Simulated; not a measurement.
# WSe2 (P6_3/mmc): G0W0 under other settings

Aim: change settings of a G0W0 run on WSe2 (P6_3/mmc) and see what moves.

Calculated with an electronic-structure code; G0W0 on PBE, plane waves, PAW.

The database entry behind the starting cell differs from later determinations by our own check (a about 0.2 % long), so it need not match the best structure at ambient conditions.

**1. Starting point**

Symmetry: P6_3/mmc, No. 194, hexagonal system. The conventional cell has a = 3.290 Å, b = 3.290 Å, c = 12.970 Å, α = 90.00°, β = 90.00°, γ = 120.00°. W has 6 Se at 2.53 Å nearest. Se has 3 W at 2.53 Å nearest. Farther neighbours and most contacts between anions are not listed.

Coordinates:

```cif
data_structure
_symmetry_space_group_name_H-M 'P 1'
_symmetry_Int_Tables_number 1
_cell_length_a 3.2900
_cell_length_b 3.2900
_cell_length_c 12.9700
_cell_angle_alpha 90.000
_cell_angle_beta 90.000
_cell_angle_gamma 120.000
_cell_volume 121.58
loop_
_atom_site_label
_atom_site_type_symbol
_atom_site_fract_x
_atom_site_fract_y
_atom_site_fract_z
_atom_site_occupancy
W1 W 0.33333 0.66667 0.25000 1
W2 W 0.66667 0.33333 0.75000 1
Se3 Se 0.33333 0.66667 0.62100 1
Se4 Se 0.66667 0.33333 0.12100 1
Se5 Se 0.33333 0.66667 0.87900 1
Se6 Se 0.66667 0.33333 0.37900 1
```

The cell and positions come from the Crystallography Open Database and are kept as given unless a step says otherwise. Spin-orbit coupling is left out unless a step names it. The default PAW set here is soft_2. Its files were made with PBE.

**2. The base run: 6×6×2 mesh, 362 empty bands, screening to 120 eV**

G0W0 replaces the xc potential by the self-energy, built once from these orbitals. Only a window of levels is corrected, while the sums run over the empty bands that the input names.

input.yaml reads:

```yaml
crystal:
  lattice:
    - [3.29, 0.0, 0.0]
    - [-1.645, 2.8492235785, 0.0]
    - [0.0, 0.0, 12.97]
  atoms:
    - { symbol: W, position: [0.3333333333, 0.6666666667, 0.25] }
    - { symbol: W, position: [0.6666666667, 0.3333333333, 0.75] }
    - { symbol: Se, position: [0.3333333333, 0.6666666667, 0.621] }
    - { symbol: Se, position: [0.6666666667, 0.3333333333, 0.121] }
    - { symbol: Se, position: [0.3333333333, 0.6666666667, 0.879] }
    - { symbol: Se, position: [0.6666666667, 0.3333333333, 0.379] }
kpoints:
  mp_grid: { grid: [6, 6, 2] }
hamiltonian:
  xc: pbe
scf:
  occupations: { method: fixed }
gw:
  n_empty_bands: 362
  ecut_chi: 120
  qp_bands: [v2, c2]
  qp_kpoints: band_edges
  screening: { model: contour_deformation }
```

Command:

```console
$ dft run input.yaml --threads 3 --pin off --max-ram 92160MiB --backend cuda --events-out ev --progress --plain --runs-dir out --devices 1 --max-vram 13GiB  # rebuilt from the run's record
```

Numbers of over 12 decimals in the logs are rounded to 6 here.

The program printed:

```text
GPUs: using 1 of 1 available (devices: 1).
Engine: dft, x86_64-unknown-linux-gnu
Pseudopotentials: kind: paw
Pseudopotential: W, paw, valence charge 14, recommended cutoff 420 eV (normal), W.paw
Pseudopotential: Se, paw, valence charge 16, recommended cutoff 420 eV (normal), Se.paw
Functional definition: PBE
  parameter kappa = 0.804
  parameter beta = 0.066725
  exchange = pbe_x(kappa = kappa, mu = beta*pi^2/3)
  correlation = pbe_c(beta = beta)
device memory: the entry about to start is reckoned to put 2.5 GiB on a device that reports 45.6 GiB free (of which the cap on the GPU budget leaves the run 13.0 GiB)
GPU FFT provider: cuFFT
GPU libraries: cuBLAS 13.8.2, cuFFT 12.4.0, cuSOLVER 12.3.4
Crystal: 6 atoms, lattice volume = 121.580 Å³
Basis set: ecut = 420 eV, 2419 PW (Γ)
Bands: 56, of which v1, the nominal top of the filled ones, is band 46 counted from 1 (45 counted from 0)
Symmetry: 24 space group operations
Space group: P63/mmc (ITA 194), of the structure as read, at distance tolerance 5.0e-5 Å
k-points: 14 of 72
Non-local potential: W, projectors of the file, l = 0: 3, l = 1: 2, l = 2: 2, l = 3: 1
Non-local potential: Se, projectors of the file, l = 0: 2, l = 1: 2, l = 2: 3, l = 3: 1
PAW form: soft (Blöchl's): semilocal exchange-correlation on the pseudo side does not see the compensation charge
PAW one-centre angular grid: W, 590 points (default); XC on 64 Gauss nodes
PAW one-centre angular grid: Se, 590 points (default); XC on 64 Gauss nodes
Initial density: superposition of atomic densities (neutral atoms: chi_scale 0, normalization atom), corrected by the library's trained network
Initial wavefunctions: pseudopotential atomic-orbital guess
GPU buffer pool allocated for 51840 grid points (all kernels)
GPU transforms: local potential and band sums: pruned to the plane-wave sphere, on 24×24×90
Functional: x = pbe(κ = 0.804, μ = 0.219515), c = pbe(β = 0.066725)
SCF iter   1: F=—  HF=-42649.193134 eV  |F-HF|=—  |Δ(HF+E_count)|=         —  Δρ=4.34e-3  dr2=5.50e-3  ethr=1.77e-3  ⟨swp⟩=4.9  Hψ=2498  notcnv=0  defer=92
preconditioner: auto → Resta (q_TF=auto, 2.604 Å⁻¹)  ε∞=6.0  [insulator: Δε(μ)=0.971 eV  Ē_g=8.998 eV  n_scr=40 (ndim 8)  ℏωp=20.2 eV  f_vac=0.044  ε∞_Penn≈6.0]
SCF iter   2: F=—  HF=-42649.201845 eV  |F-HF|=—  |Δ(HF+E_count)|=   8.71e-3  Δρ=2.52e-3  dr2=1.82e-3  ethr=5.98e-6  ⟨swp⟩=2.0  Hψ=1359  notcnv=0  defer=110
SCF iter   3: F=—  HF=-42649.206144 eV  |F-HF|=—  |Δ(HF+E_count)|=   4.30e-3  Δρ=3.93e-4  dr2=4.51e-4  ethr=1.98e-6  ⟨swp⟩=2.0  Hψ=1049  notcnv=0  defer=110
SCF iter   4: F=—  HF=-42649.206086 eV  |F-HF|=—  |Δ(HF+E_count)|=   5.79e-5  Δρ=8.88e-5  dr2=4.57e-6  ethr=4.90e-7  ⟨swp⟩=2.4  Hψ=1304  notcnv=0  defer=54
[...]
E_vxc        = -873.934551  (∫ρ·V_xc dr)
  E_paw        = -24771.115243  (= ΣΔE_a)
  E_vpaw       = 624.108658  (= ΣTr[D̂ρ^β])
  E_aug_tail   = -0.002475  (compensation charges beyond the density's cutoff)
  E_ewald      = -9994.845457
  E_smearing   = -0.000000  (= −TS)
  E_closure    = 0.000000  (closes the sum)
  Σ components = -42649.206099   (vs F -42649.206099, Δ=0.00e0)
--- Band table (eV; the first three rows and the last of 14) ---
  k-point 0: bands = [... 42 lower, 11.4570, 11.8525, 11.8899, 12.9570, 15.5966, 15.5966, 15.6471, 15.6471, ... 6 higher]
  k-point 1: bands = [... 42 lower, 11.4294, 11.4294, 12.7404, 12.7404, 15.6022, 15.6022, 15.6022, 15.6022, ... 6 higher]
  k-point 2: bands = [... 42 lower, 11.1115, 11.8714, 11.9044, 12.2882, 14.6109, 15.1432, 15.2162, 15.2868, ... 6 higher]
  k-point 13: bands = [... 42 lower, 10.2227, 10.2227, 12.6187, 12.6187, 14.2841, 14.2841, 15.3888, 15.3888, ... 6 higher]
--- G₀W₀: contour deformation, 7 samples at zero and on the imaginary axis and 1 off it, 72 q-points, 362 empty bands' worth ---
  eigenvalues of the whole cell's RPA ε∞ on this k-mesh (on a slab, of 1 + 4πα/V) = 7.1253, 15.3681, 15.3681; static W/v taken at q = 0 is 0.068471
  bands read: the sum over 408 bands ends inside a degenerate multiplet in 1 slot, whose members it reads at an even weight; the widest, k=0: bands 408 to 409 (counted from 1) at 1/2 each
  gw.qp_kpoints: band_edges: 10 of 14 stored k-points solved, in 1 pass; an edge of the gap read off the rows below is read off those points alone
    valence top: of the k-points left out ik 7 came nearest to being solved in a further pass, in band 45 (counted from 1, as in the quasiparticle table): it holds the edge there only if its correction is more favourable than any solved in that band by at least 1.276 eV; those differ by 0.291 eV
    conduction bottom: of the k-points left out ik 4 came nearest to being solved in a further pass, in band 47 (counted from 1, as in the quasiparticle table): it holds the edge there only if its correction is more favourable than any solved in that band by at least 0.576 eV; those differ by 0.115 eV
    ik  band        ε_KS         Σx   Σc(E_QP)       V_xc       Z   E_QP_lin       E_QP  E_QP is
     0    45     11.8899   -18.1406     1.7137   -15.9334  0.7684    11.3922    11.3964  root
     0    46     12.9570   -19.3876     0.4604   -18.7647  0.7534    12.7942    12.7945  root
     0    47     15.5966   -13.8666    -4.1047   -18.2073  0.7559    15.8337    15.8326  root
     0    48     15.5966   -13.8666    -4.1047   -18.2073  0.7559    15.8337    15.8326  root
     1    45     12.7404   -19.0852     0.6986   -18.1680  0.7553    12.5213    12.5219  root
     1    46     12.7404   -19.0852     0.6986   -18.1680  0.7553    12.5213    12.5219  root
     1    47     15.6022   -13.8250    -4.0909   -18.1422  0.7548    15.8296    15.8285  root
     1    48     15.6022   -13.8250    -4.0909   -18.1422  0.7548    15.8296    15.8285  root
[...]
13    45     12.6187   -18.3733     0.4479   -17.7227  0.7528    12.4156    12.4160  root
    13    46     12.6187   -18.3733     0.4479   -17.7227  0.7528    12.4156    12.4160  root
    13    47     14.2841   -15.5713    -3.8822   -19.6909  0.7464    14.5225    14.5216  root
    13    48     14.2841   -15.5713    -3.8822   -19.6909  0.7464    14.5225    14.5216  root
[key lines of the parts left out:]
SCF converged after 6 iterations
Free energy (F): -42649.206099 eV
Fermi energy:    12.956967 eV
```

Elapsed: 39 s, on 1 × NVIDIA H100 80GB HBM3 (shared by 6 runs) with 3 threads of AMD EPYC 7R13 (Zen 3), shared host; peak memory 1.6 GiB.

In the SCF lines HF is the Harris–Foulkes energy and dr2 the Hartree energy of the density residual, in eV; the loop may stop once dr2 is under the threshold and the program's other checks hold. Hψ counts applications of the Hamiltonian.

This step gave:

```
bands summed                                 : 408
RPA ε∞ on this mesh (eigenvalues)            : 7.125, 15.37, 15.37
plane waves in the screening matrix          : 341
q-points in the mesh                         : 72
G0W0 gap on the mesh                         : 1.261 eV
k of the valence top                         : 0, 0, 0
k of the conduction bottom                   : 0.1667, 0.1667, 0
starting gap on the mesh                     : 0.9758 eV
Z at the valence top                         : 0.7534
Z at the conduction bottom                   : 0.7648
least direct G0W0 gap on the computed points : 1.948 eV
```

The gap on the mesh goes from 0.98 eV to 1.26 eV, a correction of +0.28 eV. Between the two edge states, bare exchange in place of the xc potential would open the gap by 4.35 eV, and correlation takes back 4.06 eV.

**3. Variant: larger pair-density box**

Edit input.yaml of step 2 so:

```diff
@@ -19,4 +19,4 @@
 gw:
-  n_empty_bands: 362
-  ecut_chi: 120
+  n_empty_bands: 276
+  ecut_chi: 100
   qp_bands: [v2, c2]
@@ -24 +24,2 @@
   screening: { model: contour_deformation }
+  ecutfock_ratio: 2
```

The program printed:

```text
GPUs: using 1 of 1 available (devices: 1).
[...]
GPU FFT provider: cuFFT
GPU libraries: cuBLAS 13.8.2, cuFFT 12.4.0, cuSOLVER 12.3.4
Crystal: 6 atoms, lattice volume = 121.580 Å³
Basis set: ecut = 420 eV, 2419 PW (Γ)
Bands: 56, of which v1, the nominal top of the filled ones, is band 46 counted from 1 (45 counted from 0)
Symmetry: 24 space group operations
[...]
k-points: 14 of 72
[...]
GPU buffer pool allocated for 51840 grid points (all kernels)
[...]
SCF iter   1: F=—  HF=-42649.193134 eV  |F-HF|=—  |Δ(HF+E_count)|=         —  Δρ=4.34e-3  dr2=5.50e-3  ethr=1.77e-3  ⟨swp⟩=4.9  Hψ=2498  notcnv=0  defer=92
[...]
SCF iter   6: F=-42649.206099 eV  HF=-42649.206099 eV  |F-HF|=3.65e-8  |Δ(HF+E_count)|=   2.01e-6  Δρ=5.87e-6  dr2=6.00e-8  ethr=1.09e-10  ⟨swp⟩=9.3  Hψ=2914  notcnv=0
SCF 1 converged in 6 iterations: F = -42649.206099 eV  dr2 = 6.00e-8
[...]
NSCF: frozen V_eff on 14 k-points
[...]
G₀W₀ screening: q 1/14
[... further progress lines ...]
SCF converged after 6 iterations
Free energy (F): -42649.206099 eV
[...]
Internal energy: -42649.206099 eV  (E = F + TS)
E sigma→0 (E₀):  -42649.206099 eV
Fermi energy:    12.956967 eV
[...]
--- Band table (eV; the first three rows and the last of 14) ---
  k-point 0: bands = [... 42 lower, 11.4570, 11.8525, 11.8899, 12.9570, 15.5966, 15.5966, 15.6471, 15.6471, ... 6 higher]
  k-point 1: bands = [... 42 lower, 11.4294, 11.4294, 12.7404, 12.7404, 15.6022, 15.6022, 15.6022, 15.6022, ... 6 higher]
  k-point 2: bands = [... 42 lower, 11.1115, 11.8714, 11.9044, 12.2882, 14.6109, 15.1432, 15.2162, 15.2868, ... 6 higher]
  k-point 13: bands = [... 42 lower, 10.2227, 10.2227, 12.6187, 12.6187, 14.2841, 14.2841, 15.3888, 15.3888, ... 6 higher]
[...]
0    45     11.8899   -18.1406     1.8097   -15.9334  0.7689    11.4897    11.4924  root
     0    46     12.9570   -19.3876     0.5517   -18.7647  0.7545    12.8857    12.8858  root
     0    47     15.5966   -13.8666    -4.0112   -18.2073  0.7565    15.9283    15.9261  root
     0    48     15.5966   -13.8666    -4.0112   -18.2073  0.7565    15.9283    15.9261  root
     1    45     12.7404   -19.0852     0.7885   -18.1680  0.7563    12.6116    12.6119  root
     1    46     12.7404   -19.0852     0.7885   -18.1680  0.7563    12.6116    12.6119  root
     1    47     15.6022   -13.8250    -3.9973   -18.1422  0.7555    15.9243    15.9222  root
     1    48     15.6022   -13.8250    -3.9973   -18.1422  0.7555    15.9243    15.9222  root
[...]
13    45     12.6187   -18.3733     0.5301   -17.7227  0.7538    12.4981    12.4983  root
    13    46     12.6187   -18.3733     0.5301   -17.7227  0.7538    12.4981    12.4983  root
    13    47     14.2841   -15.5713    -3.7975   -19.6909  0.7479    14.6079    14.6063  root
    13    48     14.2841   -15.5713    -3.7975   -19.6909  0.7479    14.6079    14.6063  root
```

Run time: 32 s. Hardware: 1 × NVIDIA H100 80GB HBM3 (shared by 6 runs) with 3 threads; peak memory 1.5 GiB; 55 s of CPU time.

The G0W0 gap on the mesh is 1.245 eV.

Against the base:

```
              setting  base  variant
          empty bands   362      276
screening cutoff (eV)   120      100
       ecutfock ratio     -        2
```

```csv
quantity,variant,base
starting gap on the mesh,0.976,0.976
G0W0 gap on the mesh,1.245,1.261
least direct G0W0 gap on the computed points,1.946,1.948
Z at the valence top,0.755,0.753
Z at the conduction bottom,0.766,0.765
```

**4. What came out**

```yaml
base: 1.26 eV, 39 s
larger_pair_density_box: 1.25 eV, 32 s
```

Larger pair-density box: the gap moves by −0.02 eV. The variant differs from the base in empty bands, screening cutoff and ecutfock ratio together, so the change can't be laid to one of them. All runs here use a coarse mesh and modest cutoffs; they test settings and are not final values. The 6×6×2 mesh is coarse for this cell (its supercell is 20 Å along the shortest edge). The RPA ε∞ on it, from the PBE start, is 7.13 and 15.37; such meshes misread the long-range screening, most where the gap is narrow. The many-body steps are scalar-relativistic: spin-orbit coupling is not in them.

[Paths, hosts, dates, memory and timing lines, banners, echoed tables and standing remarks are left out of the program output.]

[Logs are printed without paths, hosts, clocks, repeated set-up lines and the standing remarks that a program may print on its own settings, such as how far it seeks lower states.]

[Runs of the session that timed out or met a known fault of the program may be left out.]

[Cells called generated may have been cut or substituted from an entry of the Crystallography Open Database or the Materials Project.]

[Hosts, paths, dates, database ids (printed as entryN), source tags and the programs' standing remarks are cut or masked in the printed files.]
